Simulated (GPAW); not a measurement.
# Cost against accuracy in the optics of GaN

Settings are changed, step by step, from a base run on GaN. The cell comes from an older database entry, whose edges can differ from later determinations, mostly by under a per cent.

Main program and level: GPAW 26.7.0; DFT, PBE, plane-wave PAW (GPAW data sets), scalar-relativistic, RPA, optical limit.

Report form: the programs' logs are mostly left out.

The database entry behind the starting cell differs from later determinations by our own check (about 0.3 % short, ideal inner coordinate), so it need not match the best structure at ambient conditions.

## 1. Set-up

It takes space group P6_3mc (No. 186, hexagonal). The conventional cell has a = 3.180 Å, b = 3.180 Å, c = 5.166 Å, α = 90.00°, β = 90.00°, γ = 120.00°. Ga has 4 N at 1.94 to 1.95 Å nearest. Nearest to N lie 4 Ga at 1.94 to 1.95 Å. Farther neighbours and most contacts between anions are not listed.

Structure file:

```
Ga N
1.0
     3.18000    0.00000    0.00000
    -1.59000    2.75396    0.00000
     0.00000    0.00000    5.16600
Ga N
2 2
Direct
  0.66667 0.33333 0.50000
  0.33333 0.66667 0.00000
  0.66667 0.33333 0.87500
  0.33333 0.66667 0.37500
```

## 2. Bands for the response

The response needs many more empty bands than the density does.

This step: DFT, PBE, plane-wave PAW (GPAW data sets), scalar-relativistic, bands at fixed density (GPAW 26.7.0).

Contents of nscf.py:

```python
from ase.dft.bandgap import bandgap
from gpaw import GPAW, FermiDirac

calc = GPAW('gs.gpw').fixed_density(kpts={'size': (12, 12, 7), 'gamma': True}, nbands=41, convergence={'bands': 35},
                                    occupations=FermiDirac(0.001), txt='nscf.txt')
print('gap (eV)', bandgap(calc, output=None)[0])
print('direct gap (eV)', bandgap(calc, direct=True, output=None)[0])
print('top band over the Fermi level (eV)', min(calc.get_eigenvalues(kpt=k)[34] for k in range(len(calc.get_ibz_k_points()))) - calc.get_fermi_level())
calc.write('full.gpw', mode='all')
```

The run is started by

```sh
OMP_NUM_THREADS=1 python nscf.py
```

The job ended after 2.1 min (1 thread of Arm Neoverse V1, shared host; peak memory 0.28 GiB).

Read-outs, printed or worked out from the files:

* gap on the k-mesh: 2.021 eV
* direct gap on the mesh: 2.021 eV

## 3. Dielectric function, RPA

Local fields let the induced charge screen the field inside the cell, which as a rule lowers ε, most along directions where the density is uneven.

This step: DFT, PBE, plane-wave PAW (GPAW data sets), scalar-relativistic, RPA, optical limit (GPAW 26.7.0).

Contents of df.py:

```python
from gpaw.response.df import DielectricFunction

df = DielectricFunction('full.gpw', frequencies={'type': 'nonlinear', 'domega0': 0.03, 'omega2': 8},
                        ecut=70,
                        eta=0.12,
                        nbands=35,
                        txt='df.txt')
for direction in ['x', 'z']:
    df.get_dielectric_function(xc='RPA', direction=direction, filename=f'df_{direction}.csv')
```

The run is started by

```sh
OMP_NUM_THREADS=1 python df.py
```

Elapsed: 16 s, on 1 thread; peak memory 0.27 GiB.

This step gave:

| Item | Value |
| --- | --- |
| electronic dielectric constant ε∞, mean over x, y and z (by symmetry where fewer were run) | 5.502 |
| main peak of Im epsilon, first axis | 8.110 eV |

The Im ε has structure finer than the step of the table below, so its rows give means over 0.5 eV, whole bins alone (the curve runs from 0 to 14.0 eV). Peaks (eV: height): E ∥ x 2.66: 1.76, 3.14: 1.93, 4.02: 2.40, 6.39: 6.85, 8.09: 7.37, 11.79: 5.45; E ∥ z 3.94: 2.90, 4.93: 3.76, 5.97: 10.2, 6.76: 8.73, 8.21: 6.94, 9.82: 4.28, 11.79: 7.27.

Values under the direct gap are tails of Lorentzian lines. The Im ε by photon energy; means over each step:

| photon energy (eV) | E ∥ x | E ∥ z |
| --- | --- | --- |
| 0.5 | 0.0177 | 0.0183 |
| 1.0 | 0.0420 | 0.0427 |
| 1.5 | 0.105 | 0.0976 |
| 2.0 | 0.509 | 0.509 |
| 2.5 | 0.998 | 0.932 |
| 3.0 | 1.35 | 1.39 |
| 3.5 | 1.28 | 1.52 |
| 4.0 | 2.02 | 2.34 |
| 4.5 | 1.49 | 1.56 |
| 5.0 | 2.83 | 3.30 |
| 5.5 | 3.99 | 3.77 |
| 6.0 | 6.03 | 8.74 |
| 6.5 | 6.65 | 7.21 |
| 7.0 | 6.50 | 7.26 |
| 7.5 | 5.99 | 6.29 |
| 8.0 | 6.97 | 6.08 |
| 8.5 | 5.49 | 4.60 |
| 9.0 | 5.35 | 3.08 |
| 9.5 | 4.63 | 3.85 |
| 10.0 | 3.97 | 3.76 |
| 10.5 | 3.84 | 3.58 |
| 11.0 | 4.24 | 5.90 |
| 11.5 | 4.99 | 6.45 |
| 12.0 | 5.05 | 5.63 |
| 12.5 | 4.06 | 3.99 |
| 13.0 | 3.14 | 2.29 |
| 13.5 | 2.46 | 2.12 |

## 4. Scissors of 0.25 eV

The gap is opened by hand; the transitions move up and the static response falls.

Changes to df.py since step 3:

```diff
@@ -6,2 +6,3 @@
                         nbands=35,
+                        eshift=0.25,
                         txt='df.txt')
```

The run is started by

```sh
OMP_NUM_THREADS=1 python df.py
```

It took 16 s on 1 thread; peak memory 0.27 GiB.

Read-outs, printed or worked out from the files:

| Item | Value |
| --- | --- |
| electronic dielectric constant ε∞, mean over x, y and z (by symmetry where fewer were run) | 5.338 |
| main peak of Im epsilon, first axis | 8.362 eV |

The Im ε, E ∥ x has structure finer than the step of the table below, so its rows give means over 0.5 eV, whole bins alone (the curve runs from 0 to 14.0 eV). Peaks (eV: height): base run 2.66: 1.76, 3.14: 1.93, 4.02: 2.40, 6.39: 6.85, 8.09: 7.37, 11.79: 5.45; scissors of 0.25 eV 2.90: 1.77, 3.38: 1.93, 4.29: 2.43, 6.82: 6.83, 8.39: 7.37, 12.02: 5.44.

The runs together, line E ∥ x. Im ε, E ∥ x against photon energy; means over each step:

| photon energy (eV) | base run | scissors of 0.25 eV |
| --- | --- | --- |
| 0.5 | 0.0177 | 0.0145 |
| 1.0 | 0.0420 | 0.0328 |
| 1.5 | 0.105 | 0.0661 |
| 2.0 | 0.509 | 0.284 |
| 2.5 | 0.998 | 0.566 |
| 3.0 | 1.35 | 1.23 |
| 3.5 | 1.28 | 1.46 |
| 4.0 | 2.02 | 1.67 |
| 4.5 | 1.49 | 1.64 |
| 5.0 | 2.83 | 2.37 |
| 5.5 | 3.99 | 2.94 |
| 6.0 | 6.03 | 5.32 |
| 6.5 | 6.65 | 6.43 |
| 7.0 | 6.50 | 6.56 |
| 7.5 | 5.99 | 6.35 |
| 8.0 | 6.97 | 6.36 |
| 8.5 | 5.49 | 6.38 |
| 9.0 | 5.35 | 5.43 |
| 9.5 | 4.63 | 4.96 |
| 10.0 | 3.97 | 4.38 |
| 10.5 | 3.84 | 3.77 |
| 11.0 | 4.24 | 3.95 |
| 11.5 | 4.99 | 4.64 |
| 12.0 | 5.05 | 5.21 |
| 12.5 | 4.06 | 4.56 |
| 13.0 | 3.14 | 3.63 |
| 13.5 | 2.46 | 2.73 |

ε∞ goes from 5.50 to 5.34 and the main peak goes from 8.11 to 8.36 eV, at about the same cost with the bands' step included (this step alone took 16 s, against 16 s).

## 5. Scissors of 0.5 eV

Changes to df.py since step 4:

```diff
@@ -6,3 +6,3 @@
                         nbands=35,
-                        eshift=0.25,
+                        eshift=0.5,
                         txt='df.txt')
```

The run is started by

```sh
OMP_NUM_THREADS=1 python df.py
```

Elapsed: 16 s, on 1 thread; peak memory 0.27 GiB.

Numbers from this step:

```
electronic dielectric constant ε∞, mean over x, y and z (by symmetry where fewer were run) : 5.189
main peak of Im epsilon, first axis                                                        : 8.612 eV
```

The runs together, line E ∥ x. Im ε, E ∥ x against photon energy; read off at these points:

| photon energy (eV) | base run | scissors of 0.5 eV |
| --- | --- | --- |
| 0.000 | 0 | 0 |
| 0.250 | 0.00845 | 0.00590 |
| 0.500 | 0.0175 | 0.0121 |
| 0.750 | 0.0279 | 0.0188 |
| 1.000 | 0.0410 | 0.0264 |
| 1.250 | 0.0601 | 0.0357 |
| 1.500 | 0.0947 | 0.0480 |
| 1.750 | 0.198 | 0.0663 |
| 2.000 | 0.774 | 0.100 |
| 2.250 | 0.395 | 0.204 |
| 2.500 | 0.909 | 0.771 |
| 2.750 | 1.26 | 0.402 |
| 3.000 | 1.22 | 0.922 |
| 3.250 | 1.64 | 1.26 |
| 3.500 | 1.12 | 1.23 |
| 3.750 | 1.55 | 1.64 |
| 4.000 | 2.33 | 1.12 |
| 4.250 | 1.55 | 1.55 |
| 4.500 | 1.21 | 2.33 |
| 4.750 | 2.44 | 1.56 |
| 5.000 | 3.18 | 1.21 |
| 5.250 | 2.58 | 2.42 |
| 5.500 | 3.95 | 3.17 |
| 5.750 | 5.10 | 2.58 |
| 6.000 | 6.58 | 3.96 |
| 6.250 | 6.07 | 5.11 |
| 6.387 | 6.85 | 5.89 |
| 6.500 | 6.74 | 6.62 |
| 6.750 | 6.49 | 6.08 |
| 7.000 | 6.21 | 6.76 |
| 7.210 | 6.81 | 6.51 |
| 7.250 | 6.76 | 6.51 |
| 7.500 | 5.48 | 6.20 |
| 7.750 | 6.51 | 6.76 |
| 8.000 | 6.98 | 5.52 |
| 8.087 | 7.37 | 5.62 |
| 8.250 | 6.45 | 6.53 |
| 8.500 | 5.20 | 6.98 |
| 8.641 | 5.35 | 7.38 |
| 8.750 | 5.60 | 6.46 |
| 9.000 | 5.27 | 5.22 |
| 9.250 | 4.95 | 5.60 |
| 9.500 | 4.63 | 5.28 |
| 9.750 | 4.29 | 4.95 |
| 10.000 | 3.94 | 4.65 |
| 10.250 | 3.66 | 4.31 |
| 10.500 | 4.00 | 3.95 |
| 10.750 | 3.80 | 3.67 |
| 11.000 | 4.27 | 4.00 |
| 11.250 | 4.62 | 3.80 |
| 11.500 | 4.92 | 4.27 |
| 11.750 | 5.39 | 4.64 |
| 11.788 | 5.45 | 4.74 |
| 12.000 | 5.08 | 4.93 |
| 12.250 | 4.46 | 5.41 |
| 12.500 | 4.15 | 5.09 |
| 12.750 | 3.60 | 4.47 |
| 13.000 | 3.06 | 4.16 |
| 13.250 | 2.75 | 3.61 |
| 13.500 | 2.43 | 3.07 |
| 13.750 | 2.27 | 2.74 |

ε∞ goes from 5.50 to 5.19 and the main peak goes from 8.11 to 8.61 eV, at about the same cost with the bands' step included (this step alone took 16 s, against 16 s).

## 6. Scissors of 0.75 eV

A scissors shift moves all empty bands up rigidly, as a cheap stand-in for the quasiparticle correction.

Changes to df.py since step 5:

```diff
@@ -6,3 +6,3 @@
                         nbands=35,
-                        eshift=0.5,
+                        eshift=0.75,
                         txt='df.txt')
```

The run is started by

```sh
OMP_NUM_THREADS=1 python df.py
```

Elapsed: 16 s, on 1 thread; peak memory 0.27 GiB.

This step gave:

```
electronic dielectric constant ε∞, mean over x, y and z (by symmetry where fewer were run) : 5.053
main peak of Im epsilon, first axis                                                        : 8.860 eV
```

The Im ε, E ∥ x has structure finer than the step of the table below, so its rows give means over 0.5 eV, whole bins alone (the curve runs from 0 to 14.0 eV). Peaks (eV: height): base run 2.66: 1.76, 3.14: 1.93, 4.02: 2.40, 6.39: 6.85, 8.09: 7.37, 11.79: 5.45; scissors of 0.75 eV 3.38: 1.75, 3.89: 1.93, 4.79: 2.42, 7.32: 6.85, 8.83: 7.37, 12.50: 5.43.

The runs together, line E ∥ x. Table of Im ε, E ∥ x by photon energy; means over each step:

| photon energy (eV) | base run | scissors of 0.75 eV |
| --- | --- | --- |
| 0.5 | 0.0177 | 0.0104 |
| 1.0 | 0.0420 | 0.0224 |
| 1.5 | 0.105 | 0.0390 |
| 2.0 | 0.509 | 0.0711 |
| 2.5 | 0.998 | 0.288 |
| 3.0 | 1.35 | 0.571 |
| 3.5 | 1.28 | 1.23 |
| 4.0 | 2.02 | 1.46 |
| 4.5 | 1.49 | 1.67 |
| 5.0 | 2.83 | 1.64 |
| 5.5 | 3.99 | 2.37 |
| 6.0 | 6.03 | 2.94 |
| 6.5 | 6.65 | 5.33 |
| 7.0 | 6.50 | 6.43 |
| 7.5 | 5.99 | 6.56 |
| 8.0 | 6.97 | 6.36 |
| 8.5 | 5.49 | 6.37 |
| 9.0 | 5.35 | 6.38 |
| 9.5 | 4.63 | 5.44 |
| 10.0 | 3.97 | 4.97 |
| 10.5 | 3.84 | 4.39 |
| 11.0 | 4.24 | 3.78 |
| 11.5 | 4.99 | 3.96 |
| 12.0 | 5.05 | 4.64 |
| 12.5 | 4.06 | 5.22 |
| 13.0 | 3.14 | 4.56 |
| 13.5 | 2.46 | 3.64 |

ε∞ goes from 5.50 to 5.05 and the main peak goes from 8.11 to 8.86 eV, at about the same cost with the bands' step included (this step alone took 16 s, against 16 s).

## 7. Scissors of 1 eV

Changes to df.py since step 6:

```diff
@@ -6,3 +6,3 @@
                         nbands=35,
-                        eshift=0.75,
+                        eshift=1,
                         txt='df.txt')
```

The run is started by

```sh
OMP_NUM_THREADS=1 python df.py
```

The job ended after 16 s (1 thread; peak memory 0.27 GiB).

This step gave:

| Item | Value |
| --- | --- |
| electronic dielectric constant ε∞, mean over x, y and z (by symmetry where fewer were run) | 4.926 |
| main peak of Im epsilon, first axis | 9.107 eV |

The Im ε, E ∥ x has structure finer than the step of the table below, so its rows give means over 0.5 eV, whole bins alone (the curve runs from 0 to 14.0 eV). Peaks (eV: height): base run 2.66: 1.76, 3.14: 1.93, 4.02: 2.40, 6.39: 6.85, 8.09: 7.37, 11.79: 5.45; scissors of 1 eV 4.16: 1.93, 5.03: 2.41, 7.38: 6.84, 9.09: 7.38, 12.83: 5.44.

The runs together, line E ∥ x. The Im ε, E ∥ x by photon energy; means over each step:

| photon energy (eV) | base run | scissors of 1 eV |
| --- | --- | --- |
| 0.5 | 0.0177 | 0.00898 |
| 1.0 | 0.0420 | 0.0191 |
| 1.5 | 0.105 | 0.0323 |
| 2.0 | 0.509 | 0.0535 |
| 2.5 | 0.998 | 0.114 |
| 3.0 | 1.35 | 0.515 |
| 3.5 | 1.28 | 1.00 |
| 4.0 | 2.02 | 1.37 |
| 4.5 | 1.49 | 1.28 |
| 5.0 | 2.83 | 2.03 |
| 5.5 | 3.99 | 1.50 |
| 6.0 | 6.03 | 2.84 |
| 6.5 | 6.65 | 4.00 |
| 7.0 | 6.50 | 6.04 |
| 7.5 | 5.99 | 6.66 |
| 8.0 | 6.97 | 6.51 |
| 8.5 | 5.49 | 6.01 |
| 9.0 | 5.35 | 6.97 |
| 9.5 | 4.63 | 5.51 |
| 10.0 | 3.97 | 5.37 |
| 10.5 | 3.84 | 4.64 |
| 11.0 | 4.24 | 3.98 |
| 11.5 | 4.99 | 3.85 |
| 12.0 | 5.05 | 4.25 |
| 12.5 | 4.06 | 4.99 |
| 13.0 | 3.14 | 5.08 |
| 13.5 | 2.46 | 4.08 |

ε∞ goes from 5.50 to 4.93 and the main peak goes from 8.11 to 9.11 eV, at about the same cost with the bands' step included (this step alone took 16 s, against 16 s).

## 8. Scissors of 1.5 eV

Changes to df.py since step 7:

```diff
@@ -6,3 +6,3 @@
                         nbands=35,
-                        eshift=1,
+                        eshift=1.5,
                         txt='df.txt')
```

The run is started by

```sh
OMP_NUM_THREADS=1 python df.py
```

Elapsed: 16 s, on 1 thread; peak memory 0.27 GiB.

This step gave:

* electronic dielectric constant ε∞, mean over x, y and z (by symmetry where fewer were run): 4.699
* main peak of Im epsilon, first axis: 9.605 eV

The Im ε, E ∥ x has structure finer than the step of the table below, so its rows give means over 0.5 eV, whole bins alone (the curve runs from 0 to 14.0 eV). Peaks (eV: height): base run 2.66: 1.76, 3.14: 1.93, 4.02: 2.40, 6.39: 6.85, 8.09: 7.37, 11.79: 5.45; scissors of 1.5 eV 4.16: 1.77, 4.65: 1.94, 5.56: 2.39, 7.91: 6.85, 9.62: 7.43, 13.25: 5.44.

The runs together, line E ∥ x. Im ε, E ∥ x against photon energy; means over each step:

| photon energy (eV) | base run | scissors of 1.5 eV |
| --- | --- | --- |
| 0.5 | 0.0177 | 0.00695 |
| 1.0 | 0.0420 | 0.0145 |
| 1.5 | 0.105 | 0.0236 |
| 2.0 | 0.509 | 0.0360 |
| 2.5 | 0.998 | 0.0567 |
| 3.0 | 1.35 | 0.117 |
| 3.5 | 1.28 | 0.517 |
| 4.0 | 2.02 | 1.01 |
| 4.5 | 1.49 | 1.37 |
| 5.0 | 2.83 | 1.29 |
| 5.5 | 3.99 | 2.02 |
| 6.0 | 6.03 | 1.50 |
| 6.5 | 6.65 | 2.84 |
| 7.0 | 6.50 | 4.00 |
| 7.5 | 5.99 | 6.05 |
| 8.0 | 6.97 | 6.67 |
| 8.5 | 5.49 | 6.52 |
| 9.0 | 5.35 | 6.01 |
| 9.5 | 4.63 | 6.99 |
| 10.0 | 3.97 | 5.50 |
| 10.5 | 3.84 | 5.38 |
| 11.0 | 4.24 | 4.64 |
| 11.5 | 4.99 | 3.99 |
| 12.0 | 5.05 | 3.85 |
| 12.5 | 4.06 | 4.25 |
| 13.0 | 3.14 | 5.00 |
| 13.5 | 2.46 | 5.08 |

ε∞ goes from 5.50 to 4.70 and the main peak goes from 8.11 to 9.60 eV, at about the same cost with the bands' step included (this step alone took 16 s, against 16 s).

## 9. Runs side by side

Times include the step that made the bands; memory is that of the last step alone.

Times are for 1 thread of Arm Neoverse V1, shared host. The series side by side:

| no. | run | electronic dielectric constant ε∞, mean over x, y and z (by symmetry where fewer were run) | main peak of Im epsilon, first axis (eV) | time | memory (GiB) |
| --- | --- | --- | --- | --- | --- |
| 1 | dielectric function, RPA | 5.502 | 8.110 | 2.3 min | 0.27 |
| 2 | scissors of 0.25 eV | 5.338 | 8.362 | 2.3 min | 0.27 |
| 3 | scissors of 0.5 eV | 5.189 | 8.612 | 2.3 min | 0.27 |
| 4 | scissors of 0.75 eV | 5.053 | 8.860 | 2.3 min | 0.27 |
| 5 | scissors of 1 eV | 4.926 | 9.107 | 2.3 min | 0.27 |
| 6 | scissors of 1.5 eV | 4.699 | 9.605 | 2.3 min | 0.27 |

## 10. Outcome

| Quantity | Value |
| --- | --- |
| electronic dielectric constant ε∞, mean over x, y and z (by symmetry where fewer were run) (RPA) | 5.50 |
| main peak of Im epsilon, first axis | 8.11 eV |

ε∞ moves most in “scissors of 1.5 eV” (-15 %), “scissors of 1 eV” (-10 %) and “scissors of 0.75 eV” (-8 %). On the mesh the gap is 2.02 eV and the least direct gap 2.02 eV. Across the runs of step 9 the electronic dielectric constant ε∞, mean over x, y and z (by symmetry where fewer were run) runs from 4.70 (scissors of 1.5 eV) to 5.50 (dielectric function, RPA). Excitons and phonon-assisted transitions are missing; PBE gaps are as a rule too small, which pulls the onset down and ε∞ up. The sum runs over mesh points, so small or evenly spaced maxima can still be ripples of the mesh.

[Machine, clock and banner lines and Python warnings are left out of the logs.]

[Logs are printed without paths, hosts, clocks, repeated set-up lines and the standing remarks that a program may print on its own settings, such as how far it seeks lower states.]

[Hosts, paths, dates, database ids (printed as entryN), source tags and the programs' standing remarks are cut or masked in the printed files.]
